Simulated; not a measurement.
# YPO4 (I4_1/amd): a sound gap and some common mistakes, part 2 of 2

How do typical input mistakes show in the output? The test case is YPO4 (I4_1/amd).

DFT, r2SCAN, plane waves, PAW.

So far. Step 2 (The sound run: r2SCAN bands): The gap is indirect, with the least direct gap 0.20 eV higher.

The database entry behind the starting cell differs from later determinations by our own check (impure mineral, about 0.2 % long), so it need not match the best structure at ambient conditions.

In doubt: too few empty bands were carried (step 6), so the values of those runs are not to be relied on.

## (5) Faulty input 3

Input file input.yaml:

```yaml
crystal:
  lattice:
    - [-3.44735, 3.44735, 3.0138]
    - [3.44735, -3.44735, 3.0138]
    - [3.44735, 3.44735, -3.0138]
  atoms:
    - { symbol: "Y", position: [0.75, 0.25, 0.5] }
    - { symbol: "Y", position: [0.0, 0.0, 0.0] }
    - { symbol: P, position: [0.5, 0.5, 0.0] }
    - { symbol: P, position: [0.25, 0.75, 0.5] }
    - { symbol: O, position: [0.1661, 0.3408, 0.8253] }
    - { symbol: O, position: [0.0908, 0.7655, 0.6747] }
    - { symbol: O, position: [0.5155, 0.3408, 0.1747] }
    - { symbol: O, position: [0.0908, 0.4161, 0.3253] }
    - { symbol: O, position: [0.5839, 0.9092, 0.6747] }
    - { symbol: O, position: [0.6592, 0.8339, 0.1747] }
    - { symbol: O, position: [0.2345, 0.9092, 0.3253] }
    - { symbol: O, position: [0.6592, 0.4845, 0.8253] }
kpoints:
  mp_grid: { grid: [6, 6, 6] }
  band_path:
    path:
      - [0.0, 0.0, 0.0]
      - [0.0, 0.0, 0.5]
      - [-0.5, 0.5, 0.5]
      - [0.44107247, 0.44107247, -0.44107247]
      - [-0.44107247, 0.55892753, 0.44107247]
      - [0.25, 0.25, 0.25]
      - [0.0, 0.5, 0.0]
      - [0.0, 0.0, 0.35]
      - [0.0, 0.0, 0.1666666667]
    npoints: 1
hamiltonian:
  xc: r2scan
scf:
  occupations: { method: fermi_dirac, width: 0.05 }
  n_extra_bands: 8
  max_iter: 60
output:
  eigenvalues: true
  forces: true
  stress: true
total_charge: 1
```

Launch:

```console
$ dft run input.yaml --threads 24 --pin off --max-ram 82944MiB --backend cuda --events-out ev --progress --plain --runs-dir out --devices 1 --max-vram 78GiB
```

Numbers of over 12 decimals in the logs are rounded to 6 here.

What it wrote:

```text
[...]
GPUs: using 1 of 1 available (devices: 1).
[...]
GPU FFT provider: cuFFT
GPU libraries: cuBLAS 13.8.1, cuFFT 12.4.0, cuSOLVER 12.3.2
[...]
Crystal: 12 atoms, lattice volume = 143.267 Å³
Basis set: ecut = 500 eV, 3683 PW (Γ), exchange–correlation on 180×180×180 points (64 copies of the dense FFT grid, shifted against one another)
Bands: 48, of which v1, the nominal top of the filled ones, is band 40 counted from 1 (39 counted from 0)
Symmetry: 16 space group operations
[...]
k-points: 30 of 216
[...]
GPU buffer pool allocated for 91125 grid points (all kernels)
[...]
SCF iter   1: F=—  HF=-13811.296769 eV  |F-HF|=—  |Δ(HF+E_count)|=         —  Δρ=2.27e-2  dr2=5.27e-1  dr2_τ=1.03e0  ethr=1.77e-3  ⟨swp⟩=9.7  Hψ=7447  notcnv=0
[...]
SCF iter   7: F=-13811.410664 eV  HF=-13811.410664 eV  |F-HF|=7.82e-10  |Δ(HF+E_count)|=   1.10e-7  Δρ=3.17e-6  dr2=1.29e-8  dr2_τ=2.92e-9  ethr=1.27e-10  ⟨swp⟩=15.4  Hψ=7567  notcnv=0
SCF 1 converged in 7 iterations: F = -13811.410664 eV  dr2 = 1.29e-8
[...]
SCF converged after 7 iterations
Free energy (F): -13811.410664 eV
[...]
Internal energy: -13811.342361 eV  (E = F + TS)
E sigma→0 (E₀):  -13811.376512 eV
Entropy (-TS):   -0.068303 eV (-5.692 meV/atom)
Fermi energy:    5.911807 eV
[...]
--- Forces (eV/Å), atoms counted from 1 ---
  atom   1  Y      0.00000000     0.00000000     0.00000000
  atom   2  Y      0.00000000     0.00000000     0.00000000
  atom   3  P     -0.00000000     0.00000000     0.00000000
  atom   4  P      0.00000000    -0.00000000     0.00000000
  atom   5  O      0.00000000    -0.02089637     0.13980418
  atom   6  O      0.02089637     0.00000000     0.13980418
  atom   7  O     -0.00000000     0.02089637     0.13980418
  atom   8  O     -0.02089637     0.00000000     0.13980418
  atom   9  O     -0.00000000     0.02089637    -0.13980418
  atom  10  O      0.02089637     0.00000000    -0.13980418
  atom  11  O     -0.00000000    -0.02089637    -0.13980418
  atom  12  O     -0.02089637     0.00000000    -0.13980418
  max |Σ_I F_I| component: 5.55e-17 eV/Å
--- Stress (GPa, compression-positive) ---
        5.154044       0.000000       0.000000
        0.000000       5.154044       0.000000
        0.000000       0.000000       6.828881
  P = ⅓ Tr σ = 5.7123 GPa (57.123 kbar)
--- Band table (eV; the first three rows and the last of 30) ---
  k-point 0: bands = [... 36 lower, 5.6074, 5.6418, 5.6418, 6.1076, 13.2984, 13.3065, 14.1726, 14.4853, ... 4 higher]
  k-point 1: bands = [... 36 lower, 5.6082, 5.6142, 5.6190, 6.0255, 13.1875, 13.5845, 13.9783, 14.3377, ... 4 higher]
  k-point 2: bands = [... 36 lower, 5.5148, 5.5446, 5.6151, 5.8318, 13.0827, 13.5224, 14.0583, 14.2470, ... 4 higher]
  k-point 29: bands = [... 36 lower, 5.1597, 5.1597, 5.4638, 5.4638, 13.8754, 13.8754, 14.4249, 14.4249, ... 4 higher]
```

Elapsed: 1.6 s, on 1 × NVIDIA GB200 (shared by 2 runs) with 24 threads of Arm Neoverse V2, shared host; peak memory 1.1 GiB; 4.1 s of CPU time.

It printed:

| Quantity | Value |
| --- | --- |
| Fermi energy | 5.912 eV |
| pressure | 5.712 GPa |

**Question.** What is the fault?

The run ended normally, though the input holds a fault or crude settings.

The fault: a charged cell. The added or removed charge fills or empties states, and the cell is no longer the neutral crystal; it is another system.

## (6) Faulty input 4

Input file input.yaml:

```yaml
crystal:
  lattice:
    - [-6.5145472708, 6.5145472708, 5.6952565202]
    - [6.5145472708, -6.5145472708, 5.6952565202]
    - [6.5145472708, 6.5145472708, -5.6952565202]
  atoms:
    - { symbol: "Y", position: [0.75, 0.25, 0.5] }
    - { symbol: "Y", position: [0.0, 0.0, 0.0] }
    - { symbol: P, position: [0.5, 0.5, 0.0] }
    - { symbol: P, position: [0.25, 0.75, 0.5] }
    - { symbol: O, position: [0.1661, 0.3408, 0.8253] }
    - { symbol: O, position: [0.0908, 0.7655, 0.6747] }
    - { symbol: O, position: [0.5155, 0.3408, 0.1747] }
    - { symbol: O, position: [0.0908, 0.4161, 0.3253] }
    - { symbol: O, position: [0.5839, 0.9092, 0.6747] }
    - { symbol: O, position: [0.6592, 0.8339, 0.1747] }
    - { symbol: O, position: [0.2345, 0.9092, 0.3253] }
    - { symbol: O, position: [0.6592, 0.4845, 0.8253] }
kpoints:
  mp_grid: { grid: [2, 2, 2] }
hamiltonian:
  xc: r2scan
scf:
  occupations: { method: fermi_dirac, width: 0.1 }
  n_extra_bands: 8
  max_iter: 50
output:
  eigenvalues: true
  forces: true
  stress: true
```

What it wrote:

```text
[...]
GPUs: using 1 of 1 available (devices: 1).
[...]
Crystal: 12 atoms, lattice volume = 966.811 Å³
Basis set: ecut = 500 eV, 24553 PW (Γ), exchange–correlation on 320×320×320 points (64 copies of the dense FFT grid, shifted against one another)
Bands: 48, of which v1, the nominal top of the filled ones, is band 40 counted from 1 (39 counted from 0)
Symmetry: 16 space group operations
[...]
k-points: 4 of 8
[...]
SCF iter   1: F=—  HF=-13730.012382 eV  |F-HF|=—  |Δ(HF+E_count)|=         —  Δρ=2.05e-2  dr2=1.86e1  dr2_τ=4.66e-1  ethr=1.77e-3  ⟨swp⟩=4.0  Hψ=623  notcnv=0
[...]
SCF iter   6: F=—  HF=-13726.606449 eV  |F-HF|=—  |Δ(HF+E_count)|=   7.59e-1  Δρ=9.44e-3  dr2=2.80e0  dr2_τ=7.72e-2  ethr=1.77e-3  ⟨swp⟩=5.8  Hψ=706  notcnv=0
[...]
SCF iter  40: F=-13726.666616 eV  HF=-13726.666619 eV  |F-HF|=2.98e-6  |Δ(HF+E_count)|=   2.15e-4  Δρ=1.22e-5  dr2=3.63e-6  dr2_τ=1.41e-7  ethr=8.87e-10  ⟨swp⟩=45.5  Hψ=1145  notcnv=0  recentre
[...]
SCF iter  42: F=-13726.666619 eV  HF=-13726.666619 eV  |F-HF|=4.00e-10  |Δ(HF+E_count)|=   1.65e-7  Δρ=2.02e-7  dr2=3.17e-10  dr2_τ=4.04e-10  ethr=1.25e-10  ⟨swp⟩=20.2  Hψ=2243  notcnv=0
[...]
SCF 1 converged in 42 iterations: F = -13726.666619 eV  dr2 = 3.17e-10
[...]
SCF converged after 42 iterations
Free energy (F): -13726.666619 eV
[...]
Internal energy: -13725.092982 eV  (E = F + TS)
E sigma→0 (E₀):  -13725.879800 eV
Entropy (-TS):   -1.573637 eV (-131.136 meV/atom)
Fermi energy:    -3.790611 eV
[...]
--- Forces (eV/Å), atoms counted from 1 ---
  atom   1  Y      0.00000000    -0.00000000     0.00000000
  atom   2  Y      0.00000000     0.00000000     0.00000000
  atom   3  P      0.00000000     0.00000000     0.00000000
  atom   4  P      0.00000000    -0.00000000     0.00000000
  atom   5  O     -0.00000000     1.25255071     0.59419268
  atom   6  O     -1.25255071     0.00000000     0.59419268
  atom   7  O      0.00000000    -1.25255071     0.59419268
  atom   8  O      1.25255071     0.00000000     0.59419268
  atom   9  O      0.00000000    -1.25255071    -0.59419268
  atom  10  O     -1.25255071    -0.00000000    -0.59419268
  atom  11  O      0.00000000     1.25255071    -0.59419268
  atom  12  O      1.25255071    -0.00000000    -0.59419268
  max |Σ_I F_I| component: 4.44e-16 eV/Å
--- Stress (GPa, compression-positive) ---
       -4.062002       0.000000       0.000000
        0.000000      -4.062002       0.000000
        0.000000      -0.000000      -5.455698
  P = ⅓ Tr σ = -4.5266 GPa (-45.266 kbar)
--- Band table (eV) ---
  k-point 0: bands = [... 36 lower, -3.9361, -3.9200, -3.9200, -3.9161, -3.8972, -3.8826, -3.6531, -3.6244, ... 4 higher]
  k-point 1: bands = [... 36 lower, -3.9276, -3.9276, -3.9187, -3.9187, -3.8943, -3.8943, -3.6010, -3.6010, ... 4 higher]
  k-point 2: bands = [... 36 lower, -3.9405, -3.9387, -3.9308, -3.9142, -3.9033, -3.8876, -3.5948, -3.5885, ... 4 higher]
  k-point 3: bands = [... 36 lower, -3.9274, -3.9274, -3.9235, -3.9235, -3.9065, -3.9065, -3.5352, -3.5352, ... 4 higher]
```

It took 3.6 s on 1 × NVIDIA GB200 (shared by 2 runs) with 24 threads; peak memory 1.4 GiB.

It printed:

| Quantity | Value |
| --- | --- |
| Fermi energy | -3.791 eV |
| pressure | -4.527 GPa |
| gap | 0.007696 eV |
| least direct gap | 0.01088 eV |

What is wrong here?

The run ended normally, though the input holds a fault or crude settings.

The fault: lattice typed in bohr. The numbers were read as ångström, so the cell is 1.89 times too long in every direction and the atoms are nearly free. The gap by band count reads 0.01 eV against 6.59 eV.

## (7) Results

- sound run: gap 6.59 eV
- too few SCF iterations: not converged
- smearing of electronvolts: converged, gap 7.48 eV
- a charged cell: converged
- lattice typed in bohr: converged, gap 0.01 eV

In words: 2 of the 4 faulty inputs ran to the end and printed a gap: a normal exit is no proof of a sound input, and warnings, forces and pressure in the log are worth a look.

[Paths, hosts, dates, memory and timing lines, banners, echoed tables and standing remarks are left out of the program output.]

[Logs are printed without paths, hosts, clocks, repeated set-up lines and the standing remarks that a program may print on its own settings, such as how far it seeks lower states.]

[Runs of the session that timed out or met a known fault of the program may be left out.]

[Cells called generated may have been cut or substituted from an entry of the Crystallography Open Database or the Materials Project.]

[Hosts, paths, dates, database ids (printed as entryN), source tags and the programs' standing remarks are cut or masked in the printed files.]
